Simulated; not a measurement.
## Liquid pyrrole at 300 K (150 atoms): a short ab initio trajectory

Wanted: a short trajectory of liquid pyrrole at 300 K (150 atoms) with its pair distributions.

Calculated with an electronic-structure code; Kohn-Sham DFT, LDA, PAW (set soft_2), plane waves.

## Step 1: The starting structure

The cell holds 150 atoms: 60 C, 15 N and 75 H. Its edges and angles: a = 11.988 Å, b = 11.988 Å, c = 11.988 Å, α = 90.0°, β = 90.0°, γ = 90.0°. 15 pyrrole placed at random, at 0.97 g/cm³; overlaps pushed apart, then 10 ps at 450 K with MMFF94 bonds, angles, torsions, charges and radii (Halgren, J. Comput. Chem. 17, 490 (1996)) in harmonic and 12-6 forms. Snapshot after 20 ps at 300 K and fixed volume.

What the set-up can't give: The network of contacts between molecules at the start is that of the classical potential that made the cell. The functional has no dispersion term, which matters for the binding between molecules or layers, where LDA binds through overlap of densities alone. The density was typed from a rule of thumb and may lie off the real one at this temperature. The Brillouin zone is sampled at Γ only, in a cell whose shortest periodic width is 12 Å.

## Step 2: Dynamics at 300 K

Without a thermostat the total energy must stay constant, which tests forces and time step. The time step is 0.5 fs, short enough for the stretching of bonds to hydrogen.

Input file input.yaml:

```yaml
crystal:
  lattice:
    - [11.98793, 0.0, 0.0]
    - [0.0, 11.98793, 0.0]
    - [0.0, 0.0, 11.98793]
  atoms:
    - { symbol: C, position: [0.39554, 0.44714, 0.29836] }
    - { symbol: C, position: [0.34711, 0.5074, 0.21057] }
    - { symbol: C, position: [0.28293, 0.59063, 0.25257] }
    - { symbol: "N", position: [0.28134, 0.56974, 0.36788] }
    - { symbol: C, position: [0.35011, 0.48044, 0.39608] }
    - { symbol: H, position: [0.4443, 0.37426, 0.27972] }
    - { symbol: H, position: [0.36421, 0.49514, 0.11878] }
    - { symbol: H, position: [0.24014, 0.6602, 0.21912] }
    - { symbol: H, position: [0.23727, 0.61819, 0.42489] }
    - { symbol: H, position: [0.3565, 0.45209, 0.48193] }
    - { symbol: C, position: [0.63402, 0.12011, 0.84221] }
    - { symbol: C, position: [0.64963, 0.23959, 0.84906] }
    - { symbol: C, position: [0.764, 0.25618, 0.82007] }
    - { symbol: "N", position: [0.80945, 0.15976, 0.78458] }
    - { symbol: C, position: [0.73171, 0.07458, 0.80546] }
    - { symbol: H, position: [0.55987, 0.07826, 0.86799] }
    - { symbol: H, position: [0.58933, 0.29417, 0.87854] }
    - { symbol: H, position: [0.82152, 0.32491, 0.81868] }
    - { symbol: H, position: [0.89187, 0.15219, 0.75288] }
    - { symbol: H, position: [0.75134, 0.98922, 0.79209] }
    - { symbol: C, position: [0.97276, 0.96067, 0.6916] }
    - { symbol: C, position: [0.00531, 0.06832, 0.65857] }
    - { symbol: C, position: [0.06535, 0.11354, 0.74757] }
    - { symbol: "N", position: [0.07085, 0.0327, 0.83099] }
    - { symbol: C, position: [0.01892, 0.93568, 0.79389] }
    - { symbol: H, position: [0.92902, 0.90117, 0.63811] }
    - { symbol: H, position: [0.98284, 0.11769, 0.58311] }
    - { symbol: H, position: [0.11412, 0.19257, 0.75912] }
    - { symbol: H, position: [0.11339, 0.03386, 0.90424] }
    - { symbol: H, position: [0.02574, 0.86305, 0.84451] }
    - { symbol: C, position: [0.67873, 0.65368, 0.66452] }
    - { symbol: C, position: [0.66684, 0.75119, 0.72761] }
    [... 112 atom lines left out ...]
    - { symbol: C, position: [0.31016, 0.16707, 0.46916] }
    - { symbol: H, position: [0.13852, 0.10676, 0.45103] }
    - { symbol: H, position: [0.22582, 0.01065, 0.25768] }
    - { symbol: H, position: [0.43587, 0.08493, 0.23799] }
    - { symbol: H, position: [0.47853, 0.19338, 0.41029] }
    - { symbol: H, position: [0.32751, 0.2059, 0.54751] }
kpoints:
  mp_grid: { grid: [1, 1, 1] }
hamiltonian:
  xc: lda
scf:
  occupations: { method: gaussian, width: 0.025 }
output:
  forces: true
md:
  timestep: 0.5
  n_steps: 229
  ensemble: nve
  temperature: 300
  initial_velocities: maxwell_boltzmann
  seed: 1126
```

Command:

```bash
> dft run input.yaml --threads 4 --pin off --max-ram 8192MiB --backend cpu --events-out ev --progress --plain --runs-dir out
```

Numbers of over 12 decimals in the logs are rounded to 6 here.

What it wrote:

```text
Warning: md: disabling space-group detection — thermal motion breaks the input geometry's symmetry, so no spatial operation reduces the k-mesh or symmetrises the density; time reversal is kept, so that k and −k are solved as one point where they differ and the mesh holds both, and exact exchange and, on two spinor components, a DFT+U term hold to it where the run has them: [...]
Engine: dft, aarch64-unknown-linux-gnu
Pseudopotentials: kind: paw
Pseudopotential: C, paw, valence charge 4, recommended cutoff 420 eV (normal), C.paw
Pseudopotential: N, paw, valence charge 5, recommended cutoff 420 eV (normal), N.paw
Pseudopotential: H, paw, valence charge 1, recommended cutoff 420 eV (normal), H.paw
Functional definition: SPW92
  exchange = slater_x
  correlation = pw_c
Crystal: 150 atoms, lattice volume = 1722.791 Å³
Basis set: ecut = 420 eV, 33641 PW (Γ)
Bands: 345, of which v1, the nominal top of the filled ones, is band 195 counted from 1 (194 counted from 0)
Symmetry: 1 space group operations
k-points: 1
Non-local potential: C, projectors of the file, l = 0: 2, l = 1: 2, l = 2: 1
Non-local potential: N, projectors of the file, l = 0: 2, l = 1: 2, l = 2: 1
Non-local potential: H, projectors of the file, l = 0: 2, l = 1: 1
PAW form: soft (Blöchl's): semilocal exchange-correlation on the pseudo side does not see the compensation charge
PAW frozen core: C, regenerated for the run's functional, and the local potential with it (the file was generated under x = pbe(κ = 0.804, μ = 0.219515), c = pbe(β = 0.066725))
PAW frozen core: N, regenerated for the run's functional, and the local potential with it (the file was generated under x = pbe(κ = 0.804, μ = 0.219515), c = pbe(β = 0.066725))
PAW one-centre angular grid: C, 110 points (default); XC on 64 Gauss nodes
PAW one-centre angular grid: N, 110 points (default); XC on 64 Gauss nodes
PAW one-centre angular grid: H, 110 points (default); XC on 64 Gauss nodes
Initial density: superposition of atomic densities (neutral atoms: chi_scale 0, normalization atom), corrected by the library's trained network
Initial wavefunctions: pseudopotential atomic-orbital guess
Functional: x = slater, c = lda
SCF iter   1: F=—  HF=-21352.584057 eV  |F-HF|=—  |Δ(HF+E_count)|=         —  Δρ=1.11e-2  dr2=2.15e0  ethr=1.77e-3  ⟨swp⟩=6.0  Hψ=1595  notcnv=0  defer=55
preconditioner: auto → Resta (q_TF=auto, 2.130 Å⁻¹)  ε∞=2.4  [insulator: Δε(μ)=4.103 eV  Ē_g=15.002 eV  σ=0.025 eV  W_gap=1.00  n_scr=256 (ndim 8)  ℏωp=17.7 eV  f_vac=0.223  D(μ)=0.00/eV (n_scr^D=0)  ε∞_Penn≈2.4]
SCF iter   2: F=—  HF=-21351.936241 eV  |F-HF|=—  |Δ(HF+E_count)|=   6.48e-1  Δρ=4.49e-3  dr2=3.02e-1  ethr=5.50e-4  ⟨swp⟩=3.0  Hψ=595  notcnv=0  defer=145
SCF iter   3: F=—  HF=-21351.858204 eV  |F-HF|=—  |Δ(HF+E_count)|=   7.80e-2  Δρ=1.81e-3  dr2=7.28e-2  ethr=7.75e-5  ⟨swp⟩=2.0  Hψ=395  notcnv=0  defer=145
SCF iter   4: F=—  HF=-21351.845224 eV  |F-HF|=—  |Δ(HF+E_count)|=   1.30e-2  Δρ=5.41e-4  dr2=8.83e-3  ethr=1.87e-5  ⟨swp⟩=2.0  Hψ=399  notcnv=0  defer=145
SCF iter   5: F=—  HF=-21351.845784 eV  |F-HF|=—  |Δ(HF+E_count)|=   5.60e-4  Δρ=1.94e-4  dr2=1.05e-3  ethr=2.26e-6  ⟨swp⟩=2.0  Hψ=592  notcnv=0  defer=145
SCF iter   6: F=—  HF=-21351.846226 eV  |F-HF|=—  |Δ(HF+E_count)|=   4.42e-4  Δρ=1.33e-4  dr2=4.15e-4  ethr=2.69e-7  ⟨swp⟩=2.0  Hψ=395  notcnv=0  defer=145
SCF iter   7: F=—  HF=-21351.846188 eV  |F-HF|=—  |Δ(HF+E_count)|=   3.79e-5  Δρ=2.54e-5  dr2=1.25e-5  ethr=1.06e-7  ⟨swp⟩=2.0  Hψ=395  notcnv=0  defer=145
SCF iter   8: F=—  HF=-21351.848581 eV  |F-HF|=—  |Δ(HF+E_count)|=   2.39e-3  Δρ=1.34e-5  dr2=4.06e-6  ethr=3.21e-9  ⟨swp⟩=2.0  Hψ=395  notcnv=0  defer=145
SCF iter   9: F=—  HF=-21351.848583 eV  |F-HF|=—  |Δ(HF+E_count)|=   1.60e-6  Δρ=3.32e-6  dr2=3.02e-7  ethr=1.04e-9  ⟨swp⟩=2.0  Hψ=393  notcnv=0  defer=145
SCF iter  10: F=-21351.848584 eV  HF=-21351.848583 eV  |F-HF|=4.30e-8  |Δ(HF+E_count)|=   4.58e-7  Δρ=1.38e-6  dr2=4.92e-8  ethr=2.56e-11  ⟨swp⟩=4.0  Hψ=844  notcnv=0
SCF 1 converged in 10 iterations: F = -21351.848584 eV  dr2 = 4.92e-8
  greatest PAW one-centre occupation: 0.796 electrons in one spin orbital (limit 2), on the N atom at site 53 (counted from 0), in its partial waves of l = 0
md step     0: t =     0.00 fs  T =   300.0 K  F+E_penalty+E_count = -21351.84858351 eV  E_kin = 5.777922 eV  conserved = -21346.07066156 eV  (10 SCF iters)
[... from here on, the SCF cycles and remarks between the steps are left out ...]
md step     1: t =     0.50 fs  T =   298.5 K  F+E_penalty+E_count = -21351.81903960 eV  E_kin = 5.748963 eV  conserved = -21346.07007628 eV  (8 SCF iters)
md step     2: t =     1.00 fs  T =   296.2 K  F+E_penalty+E_count = -21351.77462555 eV  E_kin = 5.705181 eV  conserved = -21346.06944406 eV  (8 SCF iters)
md step     3: t =     1.50 fs  T =   293.6 K  F+E_penalty+E_count = -21351.72405928 eV  E_kin = 5.655235 eV  conserved = -21346.06882409 eV  (8 SCF iters)
md step     4: t =     2.00 fs  T =   291.1 K  F+E_penalty+E_count = -21351.67534398 eV  E_kin = 5.607090 eV  conserved = -21346.06825364 eV  (8 SCF iters)
md step     5: t =     2.50 fs  T =   289.1 K  F+E_penalty+E_count = -21351.63517068 eV  E_kin = 5.567336 eV  conserved = -21346.06783488 eV  (5 SCF iters)
md step     6: t =     3.00 fs  T =   287.7 K  F+E_penalty+E_count = -21351.60771711 eV  E_kin = 5.540145 eV  conserved = -21346.06757202 eV  (4 SCF iters)
md step     7: t =     3.50 fs  T =   287.0 K  F+E_penalty+E_count = -21351.59479566 eV  E_kin = 5.527470 eV  conserved = -21346.06732599 eV  (4 SCF iters)
md step     8: t =     4.00 fs  T =   287.2 K  F+E_penalty+E_count = -21351.59781387 eV  E_kin = 5.530764 eV  conserved = -21346.06704942 eV  (4 SCF iters)
md step     9: t =     4.50 fs  T =   288.2 K  F+E_penalty+E_count = -21351.61845994 eV  E_kin = 5.551507 eV  conserved = -21346.06695245 eV  (4 SCF iters)
md step    10: t =     5.00 fs  T =   290.2 K  F+E_penalty+E_count = -21351.65593600 eV  E_kin = 5.588613 eV  conserved = -21346.06732270 eV  (8 SCF iters)
md step    11: t =     5.50 fs  T =   292.6 K  F+E_penalty+E_count = -21351.70319203 eV  E_kin = 5.634998 eV  conserved = -21346.06819360 eV  (4 SCF iters)
md step    12: t =     6.00 fs  T =   294.8 K  F+E_penalty+E_count = -21351.74686680 eV  E_kin = 5.677666 eV  conserved = -21346.06920085 eV  (4 SCF iters)
md step    13: t =     6.50 fs  T =   296.1 K  F+E_penalty+E_count = -21351.77291795 eV  E_kin = 5.703160 eV  conserved = -21346.06975833 eV  (4 SCF iters)
md step    14: t =     7.00 fs  T =   296.3 K  F+E_penalty+E_count = -21351.77521032 eV  E_kin = 5.705768 eV  conserved = -21346.06944265 eV  (4 SCF iters)
md step    15: t =     7.50 fs  T =   295.6 K  F+E_penalty+E_count = -21351.76143060 eV  E_kin = 5.693088 eV  conserved = -21346.06834232 eV  (4 SCF iters)
md step    16: t =     8.00 fs  T =   295.1 K  F+E_penalty+E_count = -21351.75122255 eV  E_kin = 5.684089 eV  conserved = -21346.06713314 eV  (4 SCF iters)
md step    17: t =     8.50 fs  T =   295.9 K  F+E_penalty+E_count = -21351.76561414 eV  E_kin = 5.698902 eV  conserved = -21346.06671247 eV  (4 SCF iters)
md step    18: t =     9.00 fs  T =   298.3 K  F+E_penalty+E_count = -21351.81353340 eV  E_kin = 5.746032 eV  conserved = -21346.06750121 eV  (4 SCF iters)
md step    19: t =     9.50 fs  T =   302.0 K  F+E_penalty+E_count = -21351.88544658 eV  E_kin = 5.816375 eV  conserved = -21346.06907158 eV  (4 SCF iters)
md step    20: t =    10.00 fs  T =   305.7 K  F+E_penalty+E_count = -21351.95922129 eV  E_kin = 5.888629 eV  conserved = -21346.07059253 eV  (8 SCF iters)
md step    21: t =    10.50 fs  T =   308.4 K  F+E_penalty+E_count = -21352.01212076 eV  E_kin = 5.940585 eV  conserved = -21346.07153603 eV  (4 SCF iters)
md step    22: t =    11.00 fs  T =   309.3 K  F+E_penalty+E_count = -21352.02915693 eV  E_kin = 5.957381 eV  conserved = -21346.07177579 eV  (4 SCF iters)
md step    23: t =    11.50 fs  T =   308.1 K  F+E_penalty+E_count = -21352.00591323 eV  E_kin = 5.934680 eV  conserved = -21346.07123284 eV  (5 SCF iters)
[...]
md step   222: t =   111.00 fs  T =   273.1 K  F+E_penalty+E_count = -21351.32768234 eV  E_kin = 5.260335 eV  conserved = -21346.06734724 eV  (4 SCF iters)
md step   223: t =   111.50 fs  T =   278.5 K  F+E_penalty+E_count = -21351.43292648 eV  E_kin = 5.363824 eV  conserved = -21346.06910240 eV  (5 SCF iters)
md step   224: t =   112.00 fs  T =   283.4 K  F+E_penalty+E_count = -21351.52971967 eV  E_kin = 5.458838 eV  conserved = -21346.07088158 eV  (4 SCF iters)
md step   225: t =   112.50 fs  T =   286.5 K  F+E_penalty+E_count = -21351.58911308 eV  E_kin = 5.517104 eV  conserved = -21346.07200864 eV  (4 SCF iters)
md step   226: t =   113.00 fs  T =   286.7 K  F+E_penalty+E_count = -21351.59355338 eV  E_kin = 5.521770 eV  conserved = -21346.07178293 eV  (4 SCF iters)
md step   227: t =   113.50 fs  T =   284.4 K  F+E_penalty+E_count = -21351.54714662 eV  E_kin = 5.477058 eV  conserved = -21346.07008832 eV  (4 SCF iters)
md step   228: t =   114.00 fs  T =   280.9 K  F+E_penalty+E_count = -21351.47714021 eV  E_kin = 5.409598 eV  conserved = -21346.06754191 eV  (4 SCF iters)
md step   229: t =   114.50 fs  T =   278.3 K  F+E_penalty+E_count = -21351.42437280 eV  E_kin = 5.359226 eV  conserved = -21346.06514694 eV  (8 SCF iters)
SCF converged after 8 iterations
Free energy (F): -21351.424373 eV
Harris-Foulkes:  -21351.424373 eV  (|F-HF|=1.34e-8)
Internal energy: -21351.424373 eV  (E = F + TS)
E sigma→0 (E₀):  -21351.424373 eV
Fermi energy:    1.635197 eV
--- Per-component energies (eV) ---
  E_band       = -3085.390441
  E_kinetic    = 8431.739993
  E_local      = -28105.024826  (includes V_loc(G=0)·N_el)
  E_nonlocal   = 2545.283887
  E_hartree    = 10175.699380
  E_xc         = -4353.888031
  E_vxc        = -5482.350658  (∫ρ·V_xc dr)
  E_paw        = -7337.590128  (= ΣΔE_a)
  E_vpaw       = -826.340381  (= ΣTr[D̂ρ^β])
  E_aug_tail   = -0.093413  (compensation charges beyond the density's cutoff)
  E_ewald      = -2712.521845
  E_core_change = 4.970611  (= ΣΔE_core)
  E_smearing   = -0.000000  (= −TS)
  E_closure    = -0.000000  (closes the sum)
  Σ components = -21351.424373   (vs F -21351.424373, Δ=0.00e0)
--- Forces (eV/Å), atoms counted from 1 ---
  atom   1  C      0.62361003    -0.62503261    -0.60233335
  atom   2  C     -0.22843304     0.59759843    -0.13792530
  atom   3  C      0.64723034     0.15933018     0.59165591
  atom   4  N     -0.63727206    -1.01653983    -1.66654329
  atom   5  C     -0.88312905     1.59933852     0.30784736
  atom   6  H     -0.71044088     0.17652228     0.20133532
  atom   7  H     -0.17320263    -0.22560808    -0.52920158
  atom   8  H      0.46291924    -0.82143132    -0.36310354
  atom   9  H     -0.02181541     0.88246514     1.44936925
  atom  10  H      0.97076449    -0.51003198     0.65508245
  atom  11  C      0.26967984     0.10315979     0.13165492
  atom  12  C     -0.70529431    -0.29801031     0.24802940
  atom  13  C      0.87939624     0.21973853    -0.30030910
  atom  14  N      0.32588379    -1.28972675     0.70131582
[...]
atom 149  H     -0.33967244    -0.26045799    -0.76899553
  atom 150  H     -0.30662624    -0.81789027    -0.37180352
  max |Σ_I F_I| component: 1.57e-4 eV/Å
--- MD trajectory: 229 steps, t = 0.0 → 114.5 fs ---
  final state: T = 278.3 K   F+E_penalty+E_count = -21351.42437280 eV   E_kin = 5.359226 eV
  conserved energy: peak-to-peak 1.122e-2 eV (7.481e-5 eV/atom) over 114.5 fs
```

Wall time 24 min (4 threads of Arm Neoverse V2, shared host); peak memory 1.9 GiB; 1.5 h of CPU time.

The program notes that it switched symmetry off.

Rows from the run:

| time (fs) | T (K) | potential (meV/atom) | conserved (meV/atom) |
| --- | --- | --- | --- |
| 0.0 | 300 | 0.0 | 0.00 |
| 7.5 | 296 | 0.6 | 0.02 |
| 15.5 | 312 | -1.5 | 0.01 |
| 23.0 | 281 | 2.4 | 0.02 |
| 30.5 | 297 | 0.4 | 0.02 |
| 38.0 | 305 | -0.7 | 0.01 |
| 46.0 | 288 | 1.6 | 0.03 |
| 53.5 | 292 | 1.0 | 0.00 |
| 61.0 | 304 | -0.5 | 0.01 |
| 68.5 | 297 | 0.4 | 0.02 |
| 76.5 | 289 | 1.5 | 0.01 |
| 84.0 | 291 | 1.2 | 0.02 |
| 91.5 | 288 | 1.5 | 0.00 |
| 99.0 | 298 | 0.2 | 0.03 |
| 107.0 | 285 | 1.9 | -0.03 |
| 114.5 | 278 | 2.8 | 0.04 |

Mean square displacement from the first frame to the last: C 0.18 Å², N 0.20 Å², H 0.39 Å².

Mean square displacement against time lag:

| time lag (fs) | C (Å²) | H (Å²) | N (Å²) |
| --- | --- | --- | --- |
| 0.5 | 1.6e-5 | 1.7e-4 | 1.4e-5 |
| 2.5 | 3.9e-4 | 0.00408 | 3.4e-4 |
| 5.0 | 0.00148 | 0.0135 | 0.00128 |
| 7.5 | 0.00304 | 0.0241 | 0.00266 |
| 10.0 | 0.00483 | 0.0356 | 0.00428 |
| 12.0 | 0.00630 | 0.0460 | 0.00566 |
| 14.5 | 0.00806 | 0.0584 | 0.00737 |
| 17.0 | 0.00967 | 0.0662 | 0.00902 |
| 19.5 | 0.0112 | 0.0690 | 0.0107 |
| 21.5 | 0.0124 | 0.0701 | 0.0121 |
| 24.0 | 0.0141 | 0.0715 | 0.0141 |
| 26.5 | 0.0160 | 0.0717 | 0.0163 |
| 29.0 | 0.0180 | 0.0699 | 0.0187 |
| 31.0 | 0.0197 | 0.0691 | 0.0208 |
| 33.5 | 0.0220 | 0.0712 | 0.0236 |
| 36.0 | 0.0243 | 0.0756 | 0.0265 |
| 38.5 | 0.0267 | 0.0798 | 0.0294 |
| 40.5 | 0.0287 | 0.0832 | 0.0318 |
| 43.0 | 0.0316 | 0.0894 | 0.0351 |
| 45.5 | 0.0348 | 0.0981 | 0.0386 |
| 48.0 | 0.0386 | 0.107 | 0.0425 |
| 50.0 | 0.0419 | 0.113 | 0.0458 |
| 52.5 | 0.0462 | 0.121 | 0.0503 |
| 55.0 | 0.0508 | 0.131 | 0.0551 |
| 57.5 | 0.0554 | 0.142 | 0.0600 |

The drift taken off is the plain mean over atoms, not the centre of mass, so with hydrogen in the cell the heavy atoms' values at short lags are too large.

Over the second half of 114 fs the temperature averages 291 K with swings of 17 K r.m.s. The conserved energy stays within 0.075 meV/atom, peak to peak. From first frame to last H has the largest mean square displacement, 0.39 Å² at the end; the farthest move is 1.51 Å. The run spans 0.11 ps, too short for its means to be equilibrium values.

## Step 3: Distances and neighbours late in the run

The g(r) is a mean over the second half; what follows it is taken at the last frame.

Density 0.97 g/cm³, 11.49 Å³ an atom.

Mean of 14 frames. g(r), total and by pair (bins of 0.2 Å):

| r (Å) | total | H-H | H-C | H-N | C-C | C-N | N-N |
| --- | --- | --- | --- | --- | --- | --- | --- |
| 0.90 | 0.12 | 0.00 | 0.00 | 1.24 | 0.00 | 0.00 | 0.00 |
| 1.10 | 3.80 | 0.00 | 7.66 | 7.37 | 0.00 | 0.00 | 0.00 |
| 1.30 | 1.78 | 0.00 | 0.00 | 0.00 | 5.45 | 11.33 | 0.00 |
| 1.50 | 0.62 | 0.00 | 0.00 | 0.00 | 3.38 | 0.99 | 0.00 |
| 1.70 | 0.02 | 0.06 | 0.00 | 0.00 | 0.00 | 0.00 | 0.00 |
| 1.90 | 0.04 | 0.12 | 0.03 | 0.00 | 0.00 | 0.00 | 0.00 |
| 2.10 | 1.36 | 0.26 | 1.89 | 3.50 | 0.43 | 1.49 | 0.00 |
| 2.30 | 1.88 | 0.64 | 2.32 | 0.62 | 2.98 | 3.17 | 0.00 |
| 2.50 | 0.62 | 1.66 | 0.41 | 0.39 | 0.00 | 0.00 | 0.00 |
| 2.70 | 0.75 | 1.97 | 0.48 | 0.60 | 0.00 | 0.00 | 0.00 |
| 2.90 | 0.58 | 1.21 | 0.53 | 0.51 | 0.00 | 0.17 | 0.20 |
| 3.10 | 0.74 | 1.03 | 0.81 | 0.79 | 0.03 | 0.72 | 1.21 |
| 3.30 | 1.50 | 1.02 | 2.20 | 2.29 | 0.10 | 1.19 | 1.71 |
| 3.50 | 0.80 | 0.83 | 0.87 | 0.80 | 0.33 | 1.30 | 1.23 |
| 3.70 | 0.83 | 0.78 | 0.85 | 1.15 | 0.77 | 0.61 | 0.76 |
| 3.90 | 0.88 | 0.72 | 0.90 | 1.11 | 1.07 | 0.58 | 1.34 |
| 4.10 | 1.00 | 1.04 | 0.99 | 0.95 | 1.13 | 0.81 | 0.42 |
| 4.30 | 1.18 | 1.54 | 1.00 | 1.01 | 1.39 | 0.86 | 0.52 |
| 4.50 | 1.02 | 0.99 | 1.05 | 0.88 | 1.21 | 0.79 | 0.13 |
| 4.70 | 1.04 | 1.06 | 1.02 | 0.95 | 1.21 | 0.87 | 0.53 |
| 4.90 | 0.98 | 0.90 | 0.92 | 0.91 | 1.23 | 1.14 | 0.62 |
| 5.10 | 0.98 | 0.89 | 0.91 | 0.81 | 1.40 | 1.11 | 0.35 |
| 5.30 | 1.02 | 0.88 | 1.01 | 1.08 | 1.28 | 1.02 | 0.83 |
| 5.50 | 1.04 | 0.95 | 0.98 | 1.04 | 1.25 | 1.16 | 1.01 |
| 5.70 | 1.03 | 0.98 | 0.97 | 1.04 | 1.18 | 1.18 | 1.39 |
| 5.90 | 1.04 | 0.97 | 1.03 | 1.00 | 1.11 | 1.14 | 1.60 |

Bonds by pair of elements; cutoffs follow the first minimum of g(r), held within bounds set by covalent radii, and pairs that aren't listed don't count as bonded:

| pair A-B | cutoff (Å) | bonds | mean length (Å) | spread (Å) | shortest (Å) | B about A | A about B |
| --- | --- | --- | --- | --- | --- | --- | --- |
| H-C | 1.34 | 60 | 1.09 | 0.03 | 1.03 | 0.8 | 1 |
| H-N | 1.27 | 15 | 1.05 | 0.03 | 0.985 | 0.2 | 1 |
| C-C | 1.82 | 45 | 1.39 | 0.032 | 1.33 | 1.5 | 1.5 |
| C-N | 1.79 | 30 | 1.36 | 0.028 | 1.31 | 0.5 | 2 |

How many atoms have how many bonded neighbours:

| element | mean | 1 | 3 |
| --- | --- | --- | --- |
| C | 3 | 0 | 60 |
| H | 1 | 75 | 0 |
| N | 3 | 0 | 15 |

Bond angles (no mean is given where the spread exceeds 20°):

| angle | count | mean (°) | spread (°) |
| --- | --- | --- | --- |
| C-C-H | 90 | 128 | 5.1 |
| C-C-C | 30 | 107 | 2.6 |
| C-C-N | 30 | 108 | 2.1 |
| H-C-N | 30 | 118 | 4.2 |
| C-N-H | 30 | 125 | 4.5 |

Rings of the network by King's shortest-path rule, up to 12 atoms, one path for each pair of neighbours; H, halogens, alkali and alkaline-earth atoms are left out, and the last column divides by all other atoms, bonded or not:

| ring size (atoms) | rings | per network atom |
| --- | --- | --- |
| 5 | 15 | 0.2 |

First main peaks of g(r), for some of the pairs, lie near 2.6 Å (H-H), 1.1 Å (H-C), 1.0 Å (H-N), 1.4 Å (C-C), 1.4 Å (C-N) and 3.3 Å (N-N). By these cutoffs all C atoms have 3, all H atoms have 1 and all N atoms have 3 bonded neighbours. The C-C-H angle averages 128° with a spread of 5°. All rings counted have 5 atoms.

[end of part 1 of 2]

[Logs are printed without paths, hosts, clocks, repeated set-up lines and the standing remarks that a program may print on its own settings, such as how far it seeks lower states.]

[Hosts, paths, dates, database ids (printed as entryN), source tags and the programs' standing remarks are cut or masked in the printed files.]

[The MMFF94 radii named for the starting cell were scaled by 0.96; in molecules described by MMFF94, hydrogen bound to N, O or S took a small fixed 12-6 site in their place.]
